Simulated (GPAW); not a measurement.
# Cost against accuracy in the optics of KBr, part 2 of 2

Aim: to see which settings the spectrum of KBr depends on, and what each costs.

GPAW 26.7.0; DFT, PBE, plane-wave PAW (GPAW data sets), scalar-relativistic, RPA, optical limit.

So far. Step 5 (Tetrahedron sum): ε∞ hardly moves (2.357 to 2.354) and the main peak goes from 7.28 to 7.31 eV, at about the same cost with the bands' step included (this step alone took 29 s, against 26 s). Step 6 (Scissors of 1.5 eV): ε∞ goes from 2.36 to 2.19 and the main peak goes from 7.28 to 8.78 eV, at about the same cost with the bands' step included (this step alone took 26 s, against 26 s).

## (8) ALDA kernel (continued)

Level of this step: DFT, PBE, plane-wave PAW (GPAW data sets), scalar-relativistic, linear-response TDDFT with the ALDA kernel, optical limit (GPAW).

The Im ε has structure finer than the step of the table below, so its rows give means over 0.5 eV, whole bins alone (the curve runs from 0 to 19.9 eV). Peaks (eV: height): base run 7.27: 2.98, 9.89: 2.50, 16.34: 1.33; ALDA kernel 6.87: 3.74, 9.42: 3.12, 15.25: 1.26, 18.62: 0.994.

The runs together. Im ε against photon energy; means over each step:

```csv
photon energy (eV),base run,ALDA kernel
0.5,0.00182,0.00229
1.0,0.00375,0.00473
1.5,0.00594,0.00752
2.0,0.00860,0.0109
2.5,0.0121,0.0155
3.0,0.0171,0.0221
3.5,0.0255,0.0335
4.0,0.0462,0.0620
4.5,0.216,0.296
5.0,0.528,0.747
5.5,0.720,1.06
6.0,0.970,1.50
6.5,1.66,2.59
7.0,2.64,3.49
7.5,2.66,2.56
8.0,1.79,1.65
8.5,1.29,1.29
9.0,1.52,2.01
9.5,2.26,3.04
10.0,2.46,2.89
10.5,2.29,2.25
11.0,1.73,1.31
11.5,0.983,0.751
12.0,0.860,0.794
12.5,0.884,0.837
13.0,0.566,0.550
13.5,0.270,0.278
14.0,0.204,0.277
14.5,0.420,0.673
15.0,0.633,1.02
15.5,0.861,1.17
16.0,0.980,1.18
16.5,1.11,0.791
17.0,0.656,0.462
17.5,0.563,0.521
18.0,0.654,0.730
18.5,0.814,0.924
19.0,0.881,0.914
19.5,0.732,0.682
```

ε∞ goes from 2.36 to 2.56 and the main peak goes from 7.28 to 6.89 eV, at about the same cost with the bands' step included (this step alone took 27 s, against 26 s).

## (9) Broadening, 0.5 eV

The broadening is typed; it stands in for lifetimes and for the finite mesh, and it sets peak heights.

This step: DFT, PBE, plane-wave PAW (GPAW data sets), scalar-relativistic, RPA, optical limit (GPAW 26.7.0).

File df.py:

```python
from gpaw.response.df import DielectricFunction

df = DielectricFunction('full.gpw', frequencies={'type': 'nonlinear', 'domega0': 0.03, 'omega2': 8},
                        ecut=50,
                        eta=0.5,
                        nbands=43,
                        txt='df.txt')
for direction in ['x']:
    df.get_dielectric_function(xc='RPA', direction=direction, filename=f'df_{direction}.csv')
```

Started as:

```sh
OMP_NUM_THREADS=1 python df.py
```

The log of the run:

```text
Using integrator: PointIntegrator
NonLinearFrequencyDescriptor(from 0.000 to 63.145 eV, 494 points)
Nonperiodic BCs:  [False False False]
Using integrator: PointIntegrator
NonLinearFrequencyDescriptor(from 0.000 to 63.145 eV, 494 points)
Nonperiodic BCs:  [False False False]

Calculating chi0 body with:
    Ground state adapter containing:
    Number of spins: 1
    Number of kpoints: 4096
    Number of irreducible kpoints: 145
    Number of completely occupied states: 8
    Number of partially occupied states: 8

    Linear response parametrization:
    q_c: [0.0, 0.0, 0.0]
[...]
Calculating chi0 optical extensions with:
    Ground state adapter containing:
    Number of spins: 1
    Number of kpoints: 4096
    Number of irreducible kpoints: 145
    Number of completely occupied states: 8
    Number of partially occupied states: 8

    Linear response parametrization:
    Number of frequency points: 494
    Planewave cutoff: 50.0
    Number of bands: 43
    Number of planewaves: 59
    Broadening (eta): 0.5
Integrating chi0 head and wings.

Symmetries of q_c:
    Direct symmetries (Uq -> q): 48
    Indirect symmetries (TUq -> q): 0
In total 48 allowed symmetries.

145 groups of equivalent kpoints. 96.4599609375% reduction.

Integral kind: spectral function wings
```

It took 26 s on 1 thread of Arm Neoverse V2, shared host; peak memory 0.3 GiB.

Read-outs, printed or worked out from the files:

```
electronic dielectric constant ε∞, mean over x, y and z (by symmetry where fewer were run) : 2.352
main peak of Im epsilon, first axis                                                        : 7.297 eV
```

The Im ε has structure finer than the step of the table below, so its rows give means over 0.5 eV, whole bins alone (the curve runs from 0 to 19.9 eV). Peaks (eV: height): base run 7.27: 2.98, 9.89: 2.50, 16.34: 1.33; broadening, 0.5 eV 7.32: 2.11, 9.96: 2.02, 16.34: 0.907.

The runs together. Im ε against photon energy; means over each step:

```csv
photon energy (eV),base run,"broadening, 0.5 eV"
0.5,0.00182,0.00899
1.0,0.00375,0.0186
1.5,0.00594,0.0294
2.0,0.00860,0.0424
2.5,0.0121,0.0592
3.0,0.0171,0.0830
3.5,0.0255,0.121
4.0,0.0462,0.193
4.5,0.216,0.344
5.0,0.528,0.559
5.5,0.720,0.786
6.0,0.970,1.09
6.5,1.66,1.54
7.0,2.64,1.99
7.5,2.66,2.04
8.0,1.79,1.75
8.5,1.29,1.54
9.0,1.52,1.63
9.5,2.26,1.90
10.0,2.46,2.01
10.5,2.29,1.89
11.0,1.73,1.55
11.5,0.983,1.16
12.0,0.860,0.956
12.5,0.884,0.826
13.0,0.566,0.645
13.5,0.270,0.477
14.0,0.204,0.432
14.5,0.420,0.514
15.0,0.633,0.652
15.5,0.861,0.783
16.0,0.980,0.872
16.5,1.11,0.873
17.0,0.656,0.730
17.5,0.563,0.659
18.0,0.654,0.683
18.5,0.814,0.742
19.0,0.881,0.760
19.5,0.732,0.695
```

ε∞ hardly moves (2.357 to 2.352) and the main peak goes from 7.28 to 7.30 eV, at about the same cost with the bands' step included (this step alone took 26 s, against 26 s).

## (10) Cost and result

Missteps, static runs and runs along another axis are left out of this table.

Times include the step that made the bands; memory is that of the last step alone.

Times are for 1 thread of Arm Neoverse V2, shared host. The runs compared:

```csv
no.,run,"electronic dielectric constant ε∞, mean over x, y and z (by symmetry where fewer were run)","main peak of Im epsilon, first axis (eV)",time,memory (GiB)
1,"dielectric function, RPA",2.357,7.281,4.4 min,0.3
2,tetrahedron sum,2.354,7.307,4.4 min,0.31
3,scissors of 1.5 eV,2.187,8.784,4.4 min,0.3
4,ALDA kernel,2.561,6.894,4.4 min,0.61
5,"broadening, 0.5 eV",2.352,7.297,4.4 min,0.3
```

## (11) What came out

| Property | Result |
| --- | --- |
| electronic dielectric constant ε∞, mean over x, y and z (by symmetry where fewer were run) (RPA) | 2.36 |
| main peak of Im epsilon, first axis | 7.28 eV |

**Reading.** ε∞, missteps apart, moves most in “ALDA kernel” (+9 %) and “scissors of 1.5 eV” (-7 %). It changes by under 1 % in “broadening, 0.5 eV” and “tetrahedron sum”. On the mesh the gap is 4.44 eV and the least direct gap 4.44 eV. Across the runs of step 10 the electronic dielectric constant ε∞, mean over x, y and z (by symmetry where fewer were run) runs from 2.19 (scissors of 1.5 eV) to 2.56 (ALDA kernel). In the base spectrum excitons and phonon-assisted transitions are missing; PBE gaps are as a rule too small, which pulls the onset down and ε∞ up. The sum runs over mesh points, so small or evenly spaced maxima can still be ripples of the mesh.

[Machine, clock and banner lines and Python warnings are left out of the logs.]

[Logs are printed without paths, hosts, clocks, repeated set-up lines and the standing remarks that a program may print on its own settings, such as how far it seeks lower states.]

[Hosts, paths, dates, database ids (printed as entryN), source tags and the programs' standing remarks are cut or masked in the printed files.]
